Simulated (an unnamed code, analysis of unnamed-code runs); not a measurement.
# Ag_Sr (−1) in a 64-atom cell of SrO (Fm-3m), part 2 of 2

How does the lattice of SrO (Fm-3m) respond to Ag_Sr at charge −1, and which states lie at the filling edge? The model is a cell of 64 host atoms with 1 Sr taken out and 1 Ag put in.

unnamed code; plane-wave PAW DFT, PBE; relaxation and single points of a defect supercell at fixed charge in a uniform background.

So far: The starting structure; Geometry, PBE.

## 3. Single point on the relaxed structure

Level of this step: plane-wave PAW DFT, PBE; single point of a charged defect supercell on the structure relaxed with PBE (unnamed code).

Defect states can disperse in a cell of this size, so the energy is taken again at a 2×2×2 shifted mesh, on the relaxed structure. This run also reports how far each state near the gap is spread.

The sampling is now a 2×2×2 shifted mesh.

The input, qm1.point/input.yaml:

```yaml
crystal:
  checkpoint: "../qm1.relax_smeared.run"
  host: checkpoint
total_charge: -1
basis:
  ecutwfc: 420
  xc_grid: 2
hamiltonian:
  xc: pbe
kpoints:
  mp_grid: { grid: [2, 2, 2], shift: [0.5, 0.5, 0.5] }
scf:
  occupations: { method: fermi_dirac, width: 0.01 }
  max_iter: 60
output:
  forces: true
  eigenvalues: true
  charged_corrections:
    epsilon: 3.79
    static_epsilon: 20.96
    defect_position: [0.5, 0.5, 0.5]
  eigenstates: { localisation: true }
  populations: true
  band_densities: [{ bands: [v1, v1] }, { bands: [c1, c1] }]
  write_density: true
  write_potential: true
  volumetric_format: npy
checkpoint:
  read: "../qm1.relax_smeared.run"
  write: "../qm1.point.run"
  compress: false
  write_wavefunctions: false
  write_every: 100000
```

Command:

```bash
> dft run input.yaml --threads 4 --pin off --max-ram 14131MiB --backend cpu --events-out ev --progress --plain --runs-dir out
```

Numbers of over 12 decimals in the logs are rounded to 6 here.

What it wrote:

```text
[...]
crystal.checkpoint: the structure is that of <dir>, a `relax` run, at its step 6: its result, under pbe at a charge of -1 e; 64 atoms read, 0 with a starting moment; crystal.structure_sha256 for this input is
[...]
Crystal: 64 atoms, lattice volume = 1121.441 Å³
Basis set: ecut = 420 eV, 21975 PW (Γ), exchange–correlation on 144×144×144 points (8 copies of the dense FFT grid, shifted against one another)
Bands: 325, of which v1, the nominal top of the filled ones, is band 261 counted from 1 (260 counted from 0)
Symmetry: 1 space group operations
[...]
k-points: 4 of 8 (time reversal used)
[...]
Stability of the state it starts from, as read at its close in the unpolarized treatment: not read negative (Ritz values of 1 − χ₀K, real part plus size of imaginary part, from 0.96 to 3.7, by its mixing steps under no symmetry)
[...]
SCF iter   8: F=-135700.743618 eV  HF=-135700.743618 eV  |F-HF|=1.97e-8  |Δ(HF+E_count)|=   1.59e-8  Δρ=2.01e-6  dr2=3.20e-8  ethr=1.92e-11  ⟨swp⟩=21.5  Hψ=12125  notcnv=0
SCF 1 converged in 8 iterations: F = -135700.743618 eV  dr2 = 3.20e-8
[...]
SCF converged after 8 iterations
Free energy (F): -135700.743618 eV
[...]
Internal energy: -135700.743618 eV  (E = F + TS)
E sigma→0 (E₀):  -135700.743618 eV
Fermi energy:    9.518130 eV
[...]
--- Forces (eV/Å), atoms counted from 1 ---
  atom   1  Sr     0.00001794    -0.00004157     0.00120587
  atom   2  Sr    -0.00038032    -0.01506441    -0.01289300
  [... 28 atoms left out ...]
  atom  31  O      0.03843970    -0.00000186     0.00065586
  [... 2 atoms left out ...]
  atom  34  Sr     0.00122943    -0.04261033    -0.04180079
  [... 9 atoms left out ...]
  atom  44  Sr     0.04168282    -0.04313486     0.00062245
  [... 1 atom left out ...]
  atom  46  O      0.00003817     0.03865882     0.00088278
  [... 4 atoms left out ...]
  atom  51  Sr     0.04124128    -0.00068687    -0.04216109
  [... 1 atom left out ...]
  atom  53  O     -0.00088837    -0.00128845     0.03696004
  [... 3 atoms left out ...]
  atom  57  Ag    -0.00046168    -0.00133642     0.00094086
  [... 3 atoms left out ...]
  atom  61  O      0.00035113     0.00009496    -0.03959694
  atom  62  O      0.00052107    -0.03571544    -0.00014778
  atom  63  O     -0.03780992    -0.00145765     0.00131627
  [... 1 atom left out ...]
  max |Σ_I F_I| component: 9.86e-6 eV/Å
--- Charged-cell corrections in eV (Makov–Payne, q = -1.000 e, ε = 3.790 of the electrons, 20.960 with the ions) ---
[...]
E_corr1          = +0.518794  (monopole, q²α_M/2εL)
  F Makov-Payne    = n/a  (the rows are of the electrons' constant alone; dft place-levels tells what screens the charge)
[...]
--- Band table (eV) ---
[...]
[... further k-points left out ...]
--- Löwdin populations: 64 sites ---
  site symbol       q [e]
     0     Sr      8.3564
     1     Sr      8.3568
  [... 28 atoms left out ...]
    30      O      7.3040
  [... 2 atoms left out ...]
    33     Sr      8.3556
  [... 9 atoms left out ...]
    43     Sr      8.3556
  [... 1 atom left out ...]
    45      O      7.3043
  [... 4 atoms left out ...]
    50     Sr      8.3556
  [... 1 atom left out ...]
    52      O      7.3035
  [... 3 atoms left out ...]
    56     Ag     18.5498
  [... 3 atoms left out ...]
    60      O      7.3044
    61      O      7.3035
    62      O      7.3038
  [... 1 atom left out ...]
  spilling = 0.018590 (of n_electrons = 522.000000)
--- Band densities, each state counted as filled ---
  window                                       electrons  max residual (eV)  cut levels
  bands: [v1, v1]                               2.000000             1.6e-9           4
  bands: [c1, c1]                               2.000000             2.9e-4           0
```

The job ended after 1.8 min (4 threads of Arm Neoverse V2, shared host; peak memory 6 GiB).

Under PBE at a 2×2×2 shifted mesh the largest force component on this structure is 0.05 eV/Å.

States next to the filling edge at the first k-point, on the run's own zero (eigenstates.tsv). The participation number counts the atoms that a state is spread over, of 64; bands count from 0.

| spin | band | energy (eV) | occupation | participation | largest share on | share |
| --- | --- | --- | --- | --- | --- | --- |
| both | 255 | 7.352 | 2.00 | 26.8 | O23 | 0.05 |
| both | 256 | 7.363 | 2.00 | 20.0 | O38 | 0.06 |
| both | 257 | 7.412 | 2.00 | 25.9 | O23 | 0.06 |
| both | 258 | 7.412 | 2.00 | 25.9 | O47 | 0.07 |
| both | 259 | 7.916 | 2.00 | 5.6 | Ag57 | 0.27 |
| both | 260 | 7.916 | 2.00 | 5.6 | Ag57 | 0.27 |
| both | 261 | 11.113 | 0.00 | 7.3 | Ag57 | 0.33 |
| both | 262 | 11.475 | 0.00 | 57.7 | Sr1 | 0.03 |
| both | 263 | 11.483 | 0.00 | 56.5 | Sr1 | 0.03 |
| both | 264 | 11.483 | 0.00 | 56.5 | Sr1 | 0.03 |
| both | 265 | 11.978 | 0.00 | 56.9 | Sr42 | 0.02 |

Under PBE at the first k-point of a 2×2×2 shifted mesh, the highest filled state is spread over 6 of 64 atoms, and the lowest empty one, 3.20 eV above it, is spread over 7 of 64 atoms.

Löwdin populations of the atoms near the centre, and their excess over far atoms of the same element, which can also hold differences between inequivalent host sites (the log counts sites from 0):

```csv
atom,distance from the centre (Å),electrons,excess
Ag57,0.01,18.550,-
O53,2.71,7.303,-0.038
O63,2.71,7.304,-0.037
O46,2.72,7.304,-0.037
O62,2.72,7.303,-0.038
O31,2.72,7.304,-0.037
O61,2.72,7.304,-0.037
Sr34,3.60,8.356,-0.001
```

Smooth density of the highest filled band in the ac plane at fractional y = 0.500, through the centre, with atoms of Sr and O and Ag within 0.45 Å of it.

Ten steps, logarithmic in the rise over the least value, from '0' (0.00 Å⁻³) to '9' (0.47 Å⁻³), each cell a mean:
```
00000011000001221000011000000
00000000000001210000000000000
00000000000011221000000000000
00000000000024553100000000000
00000000000025874100000000000
11000000000004872000000000001
10000000000026984100000000001
00000000000013542100000000000
00000000000000110000000000000
00001100110013652000110111000
01013444531146985302453542011
12124798851379999613798963122
12114677741268997512676753112
00012322320025874101331321000
00000000000002331000000000000
00000000000001221000000000000
00000000000025764100000000000
11000000000025984100000000001
10000000000015873000000000001
00000000000025764100000000000
00000000000013432100000000000
00000000000001110000000000000
00000001000001220000001000000
00000011100001110000011000000
```
Columns run along a (10.4 Å), rows up along c (10.4 Å). Atoms in or near the plane, at fractional coordinates: Sr at (0.00, 0.00), Sr at (0.25, 0.25), O at (0.00, 0.25), O at (0.25, 0.00), Sr at (0.00, 0.50), Sr at (0.25, 0.75), O at (0.00, 0.75), O at (0.24, 0.50), Sr at (0.50, 0.00), Sr at (0.75, 0.25), O at (0.50, 0.24), O at (0.75, 0.00), Ag at (0.50, 0.50), Sr at (0.75, 0.75) and more.

Smooth density of the lowest empty band in the ac plane at fractional y = 0.500, through the centre, with atoms of Sr and O and Ag within 0.45 Å of it.

Values in Å⁻³, 13 rows by 16 columns, each cell a mean:
```
0.00 0.00 0.00 0.00 0.00 0.00 0.00 0.00 0.00 0.00 0.00 0.00 0.00 0.00 0.00 0.00
0.00 0.00 0.00 0.00 0.00 0.00 0.00 0.01 0.01 0.00 0.00 0.00 0.00 0.00 0.00 0.00
0.00 0.00 0.00 0.00 0.00 0.00 0.00 0.02 0.04 0.00 0.00 0.00 0.00 0.00 0.00 0.00
0.00 0.00 0.00 0.00 0.00 0.00 0.00 0.07 0.13 0.00 0.00 0.00 0.00 0.00 0.00 0.00
0.00 0.00 0.00 0.00 0.00 0.00 0.01 0.01 0.01 0.01 0.01 0.00 0.00 0.00 0.00 0.00
0.00 0.00 0.01 0.01 0.02 0.01 0.04 0.03 0.03 0.04 0.01 0.02 0.01 0.01 0.00 0.00
0.01 0.01 0.02 0.05 0.17 0.01 0.04 0.05 0.11 0.03 0.01 0.12 0.09 0.03 0.01 0.01
0.00 0.00 0.00 0.00 0.00 0.01 0.03 0.04 0.03 0.04 0.01 0.00 0.00 0.00 0.00 0.00
0.00 0.00 0.00 0.00 0.00 0.00 0.01 0.01 0.01 0.01 0.00 0.00 0.00 0.00 0.00 0.00
0.00 0.00 0.00 0.00 0.00 0.00 0.00 0.07 0.13 0.00 0.00 0.00 0.00 0.00 0.00 0.00
0.00 0.00 0.00 0.00 0.00 0.00 0.00 0.02 0.04 0.00 0.00 0.00 0.00 0.00 0.00 0.00
0.00 0.00 0.00 0.00 0.00 0.00 0.00 0.01 0.01 0.00 0.00 0.00 0.00 0.00 0.00 0.00
0.00 0.00 0.00 0.00 0.00 0.00 0.00 0.00 0.00 0.00 0.00 0.00 0.00 0.00 0.00 0.00
```
Columns run along a (10.4 Å), rows up along c (10.4 Å). Atoms in or near the plane, at fractional coordinates: Sr at (0.00, 0.00), Sr at (0.25, 0.25), O at (0.00, 0.25), O at (0.25, 0.00), Sr at (0.00, 0.50), Sr at (0.25, 0.75), O at (0.00, 0.75), O at (0.24, 0.50), Sr at (0.50, 0.00), Sr at (0.75, 0.25), O at (0.50, 0.24), O at (0.75, 0.00), Ag at (0.50, 0.50), Sr at (0.75, 0.75) and more.

Electrostatic potential energy in the ac plane at fractional y = 0.500, through the centre, with atoms of Sr and O and Ag within 0.45 Å of it. With pseudopotentials it is smooth inside the atoms' cores, unlike the true potential.

Ten even steps from '_' (-118 eV) to '@' (12 eV), each cell a mean:
```
__--##@@@@@@##**##@@@@@@##--__..++%%@@@@%%****%%@@@@%%**..
**##@@@@@@@@@@@@@@@@@@@@@@##**##%%@@@@@@@@@@@@@@@@@@@@%%##
@@@@@@@@@@@@@@@@@@@@@@@@@@@@@@@@@@@@@@@@@@@@@@@@@@@@@@@@@@
@@@@@@@@@@@@@@%%%%@@@@@@@@@@@@@@@@@@@@@@@@%%%%@@@@@@@@@@@@
##%%@@@@@@%%**==++%%@@@@@@%%####@@@@@@%%**====##@@@@@@@@%%
++##@@@@@@##..____++%%@@@@##++**%%@@@@##::____==%%@@@@%%**
**##@@@@@@##::__..**@@@@@@%%####@@@@@@%%--____==%%@@@@@@##
@@@@@@@@@@%%##++**%%@@@@@@@@@@@@@@@@@@@@##****%%@@@@@@@@@@
@@@@@@@@@@@@@@@@@@@@@@@@@@@@@@@@@@@@@@@@@@@@@@@@@@@@@@@@@@
%%@@@@@@@@@@@@@@@@@@@@@@@@@@@@@@@@@@@@@@@@@@@@@@@@@@@@@@%%
--++%%@@@@@@%%%%@@@@@@@@%%######%%@@@@@@@@%%##%%@@@@@@##==
__..##@@@@%%**++##@@@@@@%%##****##%%@@@@%%**++**@@@@%%++__
__--##@@@@%%****%%@@@@@@%%##****##@@@@@@@@##**##@@@@%%**..
**##@@@@@@@@@@@@@@@@@@@@@@%%%%%%%%@@@@@@@@@@@@@@@@@@@@%%##
@@@@@@@@@@@@@@@@@@@@@@@@@@@@@@@@@@@@@@@@@@@@@@@@@@@@@@@@@@
@@@@@@@@@@@@%%%%%%@@@@@@@@@@@@@@@@@@@@@@%%%%%%@@@@@@@@@@@@
%%@@@@@@@@%%++::--##@@@@@@@@%%@@@@@@@@%%++::--**@@@@@@@@%%
++##@@@@@@**..____++%%@@@@##****%%@@@@##::____--%%@@@@%%**
**##@@@@@@##--..::**@@@@@@##****%%@@@@%%==....++%%@@@@@@##
@@@@@@@@@@@@%%####%%@@@@@@@@%%%%@@@@@@@@%%####%%@@@@@@@@@@
@@@@@@@@@@@@@@@@@@@@@@@@@@@@@@@@@@@@@@@@@@@@@@@@@@@@@@@@@@
%%@@@@@@@@@@@@@@@@@@@@@@@@@@%%%%@@@@@@@@@@@@@@@@@@@@@@@@%%
--++%%@@@@@@%%##%%@@@@@@%%**--==##@@@@@@@@%%%%@@@@@@@@##==
__..##@@@@@@**++**@@@@@@##::____==%%@@@@%%**++##@@@@%%++__
```
Columns run along a (10.4 Å; values clipped at the 3rd and 97th percentile), rows up along c (10.4 Å). Atoms in or near the plane, at fractional coordinates: Sr at (0.00, 0.00), Sr at (0.25, 0.25), O at (0.00, 0.25), O at (0.25, 0.00), Sr at (0.00, 0.50), Sr at (0.25, 0.75), O at (0.00, 0.75), O at (0.24, 0.50), Sr at (0.50, 0.00), Sr at (0.75, 0.25), O at (0.50, 0.24), O at (0.75, 0.00), Ag at (0.50, 0.50), Sr at (0.75, 0.75) and more.

From the caveats of place-levels on the PBE run of this state at a 2×2×2 shifted mesh, each cut to its opening words:

- charge −1: how wide its charge is, is not read beside other atoms or cores, and a band state would take no correction

## 4. Outcome

```json
{"charge": "−1", "total moment": "none, the run has no spin polarisation", "energy gained in the first finished relaxation of this state as set up": "1.17 eV, from the randomly displaced start", "largest displacement from the ideal sites": "0.12 Å", "neighbours of Ag57": "O 2.71, O 2.71, O 2.71, O 2.72, O 2.72, O 2.72 Å", "move of Ag57 off its site": "0.01 Å", "highest filled state at the first k-point": "spread over 6 of 64 atoms", "lowest empty state at the first k-point": "3.20 eV above it, spread over 7 of 64 atoms"}
```

At charge −1 the cell relaxes by 1.17 eV from its start (a figure that depends in part on that start) in its first finished relaxation; after the last one (PBE) atoms stand up to 0.12 Å from the ideal sites; at the first k-point the highest filled state is spread over 6 of 64 atoms and the lowest empty one lies 3.20 eV above it. place-levels (PBE) holds charge −1 at 0 μB, and puts (0/−1) at 0.09 eV above the valence top, with a gap of 3.33 eV. The energy fell by 1.170 eV from the randomly displaced start; against the sites as typed, O61 ends farthest off, by 0.12 Å, once the mean shift is taken out. Against a neutral run at the same places, place-levels reads the difference in charge as wide (2.06 Å where it is widest against the cell, wide from 1.80 Å); the carrier so read can be that of either run. Keep in mind: PBE makes the gap too small and tends to spread out bound carriers; spin–orbit coupling, which can matter with heavy atoms, is left out.

[Logs are printed without paths, hosts, clocks, repeated set-up lines and the standing remarks that a program may print on its own settings, such as how far it seeks lower states.]

[Hosts, paths, dates, database ids (printed as entryN), source tags and the programs' standing remarks are cut or masked in the printed files.]

[A defect's name tells the site on which it was built; relaxed atoms can leave that site.]

[For some hosts the program warned that the k-mesh of the response run may be too coarse for force constants and the static dielectric constant; such warnings are not shown here.]
